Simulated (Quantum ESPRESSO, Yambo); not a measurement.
LuBi2O4Cl (P4/mmm), treated twice.

Symmetry: P4/mmm, No. 123, tetragonal system. The conventional cell has a = 3.823 Å, b = 3.823 Å, c = 8.856 Å, α = 90.00°, β = 90.00°, γ = 90.00°. Nearest to Lu lie 8 O at 2.34 Å. Nearest to Bi lie 4 O at 2.23 Å. Cl has 8 Bi at 3.33 Å nearest. Nearest to O lie 2 Bi at 2.23 Å and 2 Lu at 2.34 Å. Farther neighbours and most contacts between anions are not listed.

```
Lu Bi Cl O
1.0
     3.82320    0.00000    0.00000
     0.00000    3.82320    0.00000
     0.00000    0.00000    8.85600
Lu Bi Cl O
1 2 1 4
Direct
  0.00000 0.00000 0.00000
  0.50000 0.50000 0.71930
  0.50000 0.50000 0.28070
  0.00000 0.00000 0.50000
  0.50000 0.00000 0.84800
  0.00000 0.50000 0.84800
  0.50000 0.00000 0.15200
  0.00000 0.50000 0.15200
```

The cell and positions come from the Crystallography Open Database and are kept as given unless a step says otherwise. Spin-orbit coupling is left out unless a run names it.

The first (Yambo, G0W0 on PBEsol, norm-conserving files, 4×4×1 mesh, 271 bands, screening to 156.5 eV, Godby-Needs plasmon pole) moved the gap on the mesh from 1.13 eV to 1.29 eV.

What gap does the second give (Yambo, one-shot Hartree-Fock on PBEsol, norm-conserving files, 4×4×1 mesh, 271 bands, static)?

9.04 eV, that is +7.75 eV from the first. Without screening, exchange opens the gap far too much.

The 4×4×1 mesh is coarse for this cell, which bears on the long-range parts of exchange and screening.

Mesh or cutoff lie under what a gap needs, so these runs test behaviour and cost; their gaps are not to be quoted.

Measured cost of this study's runs, whether or not they are used above (LuBi2ClO4, 8 atoms, cutoff 92 Ry), all on 8 MPI ranks of Arm Neoverse V1, shared host:

| program | run | level | k-mesh | bands | wall time |
| --- | --- | --- | --- | --- | --- |
| Quantum ESPRESSO's pw.x | SCF | PBEsol | 6×6×4 | – | 80 s |
| Quantum ESPRESSO's pw.x | states at fixed density | PBEsol | 4×4×1 | 590 | 3.2 min |

Each time is that of one step. Some steps read the files of earlier runs, which need not all be listed here.

[Paths, hosts, dates, memory and timing lines, banners, echoed tables and standing remarks are left out of the program output.]

[Logs are printed without paths, hosts, clocks, repeated set-up lines and the standing remarks that a program may print on its own settings, such as how far it seeks lower states.]

[Runs of the session that timed out or met a known fault of the program may be left out.]

[Hosts, paths, dates, database ids (printed as entryN), source tags and the programs' standing remarks are cut or masked in the printed files.]

[This study's Quantum ESPRESSO runs used version 7.5.]
